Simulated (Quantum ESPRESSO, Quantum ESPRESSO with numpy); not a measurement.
# Mg2Ge: band edges, effective masses and transport, part 4 of 4

Aim: where do the bands of Mg2Ge have their extrema, how heavy are electrons and holes, and what Seebeck coefficient follows?

Quantum ESPRESSO 7.5; DFT LDA, scalar-relativistic, plane waves, PseudoDojo norm-conserving pseudopotentials.

So far, gap on the ground-state mesh (eV): step 2 (a first look on a coarse mesh) 0.130; step 3 (k-mesh 10×10×10, smearing width 0.002 Ry, SCF threshold …) 0.138.

The database entry behind the starting cell differs from later determinations by our own check (0.1 to 0.3 % short, probably kX units), so it need not match the best structure at ambient conditions.

### 6. Boltzmann transport at constant relaxation time

The bands are interpolated by star functions and summed on a fine mesh. With rigid bands and one relaxation time τ, the Seebeck coefficient is free of τ and the conductivities scale with it.

This step: DFT LDA, scalar-relativistic, plane waves, PseudoDojo norm-conserving pseudopotentials (Quantum ESPRESSO with numpy post-processing).

This step gave:

```
hole density-of-states mass at 300 K     : 1.64 m_e, all valleys
electron density-of-states mass at 300 K : 0.599 m_e, all valleys; rough where light
gap used                                 : 0.1376 eV
```

Rigid bands, constant relaxation time; rows that the mesh does not resolve are left out; x, y and z agree. Transport, by row, the first 40 of 48 rows:

```csv
T (K),"doping (cm^-3, + holes)",mu - E_VBM (eV),S x (uV/K),sigma/tau x (1/(Ω m s)),kappa_e/tau x (W/(m K s)),S² sigma/tau x (W/(m K² s)),"R_H, B along z (cm³/C)",Lorenz number (1e-8 V²/K²),conductivity mass (m_e),minority/majority carriers,mean S with tau ~ 1/DOS (uV/K)
300,-1.00e21,0.5339,-40.7,8.16e19,6.01e14,1.35e11,-0.0028,2.45,0.345,5.70e-11,-16.4
300,-3.00e20,0.3532,-60,2.50e19,1.83e14,9.01e10,-0.0104,2.43,0.338,2.00e-7,-23.9
300,-1.00e20,0.2509,-94,9.00e18,6.20e13,7.96e10,-0.0441,2.29,0.313,3.20e-5,-49.9
300,-3.00e19,0.1822,-160.1,2.85e18,1.93e13,7.30e10,-0.171,2.26,0.297,0.0015,-107.9
300,-1.00e19,0.1414,-221.3,1.01e18,1.14e13,4.93e10,-0.495,3.76,0.286,0.022,-178.2
300,-3.00e18,0.1108,-178.3,4.30e17,1.68e13,1.37e10,-0.833,13,-,0.19,-230.5
300,-1.00e18,0.0967,-48.3,3.36e17,2.07e13,7.84e8,-0.444,20.5,-,0.55,-222.1
300,-1.00e17,0.0896,44.9,3.22e17,2.15e13,6.50e8,-0.0259,22.3,-,0.94,-196.9
300,1.00e17,0.088,66.7,3.22e17,2.16e13,1.43e9,0.0759,22.3,-,0.94,-188.7
300,1.00e18,0.0811,159.8,3.36e17,2.09e13,8.58e9,0.493,20.7,-,0.56,-140.1
300,3.00e18,0.0677,290.6,4.29e17,1.72e13,3.62e10,0.884,13.4,-,0.2,1.9
300,1.00e19,0.0407,337,9.95e17,1.12e13,1.13e11,0.542,3.74,0.291,0.027,227.2
300,3.00e19,0.01,267.1,2.84e18,1.58e13,2.03e11,0.196,1.86,0.298,0.0028,224.7
300,1.00e20,-0.0313,170.3,9.28e18,4.81e13,2.69e11,0.0568,1.73,0.304,1.70e-4,145.3
300,3.00e20,-0.0895,90.3,2.60e19,1.57e14,2.12e11,0.0174,2.01,0.325,5.90e-6,70.5
300,1.00e21,-0.2175,42.6,7.40e19,5.26e14,1.34e11,0.00463,2.37,0.381,1.30e-8,23.6
600,-1.00e21,0.5235,-78,8.23e19,1.20e15,5.01e11,-0.00289,2.44,0.342,6.20e-6,-36.4
600,-3.00e20,0.3365,-116.8,2.50e19,3.76e14,3.41e11,-0.0104,2.51,0.338,7.70e-4,-55.8
600,-1.00e20,0.2262,-159,9.04e18,1.82e14,2.28e11,-0.036,3.35,0.318,0.019,-98.9
600,-3.00e19,0.1527,-123.6,4.07e18,2.19e14,6.22e10,-0.0596,8.98,-,0.21,-132.8
600,-1.00e19,0.1232,-31.1,3.34e18,2.57e14,3.24e9,-0.0265,12.9,-,0.58,-120.8
600,-3.00e18,0.1124,15.6,3.26e18,2.64e14,7.97e8,-0.00358,13.5,-,0.85,-106.6
600,-1.00e18,0.1093,29.5,3.25e18,2.65e14,2.84e9,0.00345,13.6,-,0.95,-101.3
600,-1.00e17,0.108,35.8,3.25e18,2.65e14,4.17e9,0.00663,13.6,-,0.99,-98.8
600,1.00e17,0.1077,37.2,3.25e18,2.65e14,4.50e9,0.00733,13.6,-,0.99,-98.2
600,1.00e18,0.1063,43.4,3.26e18,2.65e14,6.15e9,0.0105,13.6,-,0.95,-95.6
600,3.00e18,0.1033,57.2,3.27e18,2.65e14,1.07e10,0.0174,13.5,-,0.85,-89.3
600,1.00e19,0.0929,102.6,3.38e18,2.59e14,3.56e10,0.0395,12.8,-,0.59,-63.9
600,3.00e19,0.0667,189.2,4.16e18,2.24e14,1.49e11,0.0704,8.99,-,0.23,19.8
600,1.00e20,0.0091,218.7,9.03e18,1.70e14,4.32e11,0.0468,3.15,0.322,0.03,142.6
600,3.00e20,-0.069,153.8,2.45e19,2.97e14,5.81e11,0.0167,2.01,0.345,0.0023,116.3
600,1.00e21,-0.208,83.3,7.30e19,9.59e14,5.07e11,0.00457,2.19,0.386,4.70e-5,52.2
900,-1.00e21,0.5072,-111.2,8.31e19,1.81e15,1.03e12,-0.003,2.42,0.339,4.10e-4,-56.5
900,-3.00e20,0.3107,-156.3,2.58e19,7.54e14,6.31e11,-0.00969,3.24,0.333,0.017,-85.2
900,-1.00e20,0.2006,-134.2,1.19e19,7.96e14,2.15e11,-0.0166,7.4,-,0.17,-106
900,-3.00e19,0.1469,-43.4,9.31e18,9.40e14,1.75e10,-0.00671,11.2,-,0.58,-89.9
900,-1.00e19,0.1307,-3.2,9.06e18,9.61e14,92400000,-2.91e-4,11.8,-,0.83,-76.4
900,-3.00e18,0.1251,11.5,9.04e18,9.64e14,1.19e9,0.00214,11.8,-,0.95,-70.5
900,-1.00e18,0.1235,15.7,9.04e18,9.64e14,2.22e9,0.00284,11.9,-,0.98,-68.8
900,-1.00e17,0.1228,17.6,9.04e18,9.64e14,2.79e9,0.00315,11.9,-,1,-67.9
```

Mean of the diagonal. Table of Seebeck coefficient by p-type doping:

```
p-type doping (cm^-3)  300 K (μV/K)  600 K (μV/K)  900 K (μV/K)
               1.0e17          66.7          37.2            18
               1.0e18           160          43.4          19.9
               3.0e18           291          57.2            24
               1.0e19           337           103          38.6
               3.0e19           267           189          77.7
               1.0e20           170           219           164
               3.0e20          90.3           154           181
               1.0e21          42.6          83.3           118
```

Density of states against energy, zero at the valence-band maximum; read off at these points:

energy (eV), density of states (states/eV/cell) and a bar:
```
    -1.50       1.67 ##########################
    -1.42       1.72 ##########################
    -1.40       1.58 ########################
    -1.30       1.58 ########################
    -1.20       1.69 ##########################
    -1.10       1.40 #####################
    -1.08       1.62 #########################
    -1.00       1.44 ######################
    -0.98       1.62 #########################
    -0.90       1.51 #######################
    -0.80       1.38 #####################
    -0.70       1.13 #################
    -0.60       0.90 ##############
    -0.50       0.76 ############
    -0.40       0.67 ##########
    -0.30       0.54 ########
    -0.20       0.42 #######
    -0.10       0.32 #####
     0.00       0.02 
     0.10       0.00 
     0.20       0.06 #
     0.30       0.12 ##
     0.40       0.23 ####
     0.50       0.33 #####
     0.60       0.46 #######
     0.70       0.49 #######
     0.80       0.60 #########
     0.90       0.59 #########
     1.00       0.75 ###########
     1.10       1.01 ###############
     1.20       1.00 ###############
     1.30       1.29 ####################
     1.40       1.34 #####################
     1.50       1.62 #########################
     1.56       1.96 ##############################
     1.60       1.85 ############################
```

The hot, lightly doped rows show conduction by both carriers. Its onset is set by the gap, which a semilocal level does not get right.

Settings: bands on 16×16×16 points, 940 star functions (5 a point), sums on 99×99×99; no shift of the gap.

The thermal density-of-states mass of electrons, 0.60 mₑ, agrees with 0.56 mₑ from the curvature and the valley count.

### 7. Summary of results

| Property | Result |
| --- | --- |
| gap | 0.138 eV, indirect |
| valence-band maximum | Γ |
| conduction-band minimum | X |
| electron masses (mₑ) | 0.188, 0.188, 0.542 |
| electron valleys | 3 |
| hole masses along [100], from the top branch down (mₑ) | 0.34, 0.34, 0.0662 |
| hole masses along [111], from the top branch down (mₑ) | 0.94, 0.94, 0.0531 |
| Seebeck coefficient at 300 K, n-type 1e19 cm⁻³ (x, y, z) | -221, -221, -221 µV/K |
| Seebeck coefficient at 300 K, p-type 1e19 cm⁻³ (x, y, z) | 337, 337, 337 µV/K |

Mg2Ge has an indirect gap of 0.14 eV at this level, from Γ to X. The conduction valley is anisotropic: its heaviest mass is 2.9 times its lightest. The valence top is 3-fold degenerate, so holes have several branches whose masses depend on direction. Spin–orbit coupling, left out here, would split a branch off, which lowers the hole density of states and the p-type Seebeck coefficient. At 1e20 cm⁻³ and 300 K the power factor over τ is larger for holes, by a factor of 3.4; equal relaxation times are assumed, which favours heavy bands. At low doping and high temperature, carriers excited across this gap cut the Seebeck coefficient and raise the Lorenz number. Semilocal functionals usually give gaps that are too small, and light masses that are too light along with them. Spin–orbit coupling is left out, which can shift and split bands of the heavier elements.

Wall times in the study that this comes from, which may hold more runs than are used here (Quantum ESPRESSO's pw.x, LDA, Mg2Ge, 3 atoms, cutoff 84 Ry), all on 4 MPI ranks of Intel Xeon 6975P-C (Granite Rapids), shared host:

| run | k-mesh | dense mesh | wall time |
| --- | --- | --- | --- |
| SCF | 6×6×6 | – | 4 s |
| SCF | 10×10×10 | – | 14 s |
| states at fixed density | 16×16×16 | 16×16×16 | 22 s |
| bands at fixed density | – | – | 32 s |

Each time is that of one step. Some steps read the files of earlier runs, which need not all be listed here.

[Launcher and loader lines and one remark on files are left out of these logs.]

[Logs are printed without paths, hosts, clocks, repeated set-up lines and the standing remarks that a program may print on its own settings, such as how far it seeks lower states.]

[Hosts, paths, dates, database ids (printed as entryN), source tags and the programs' standing remarks are cut or masked in the printed files.]
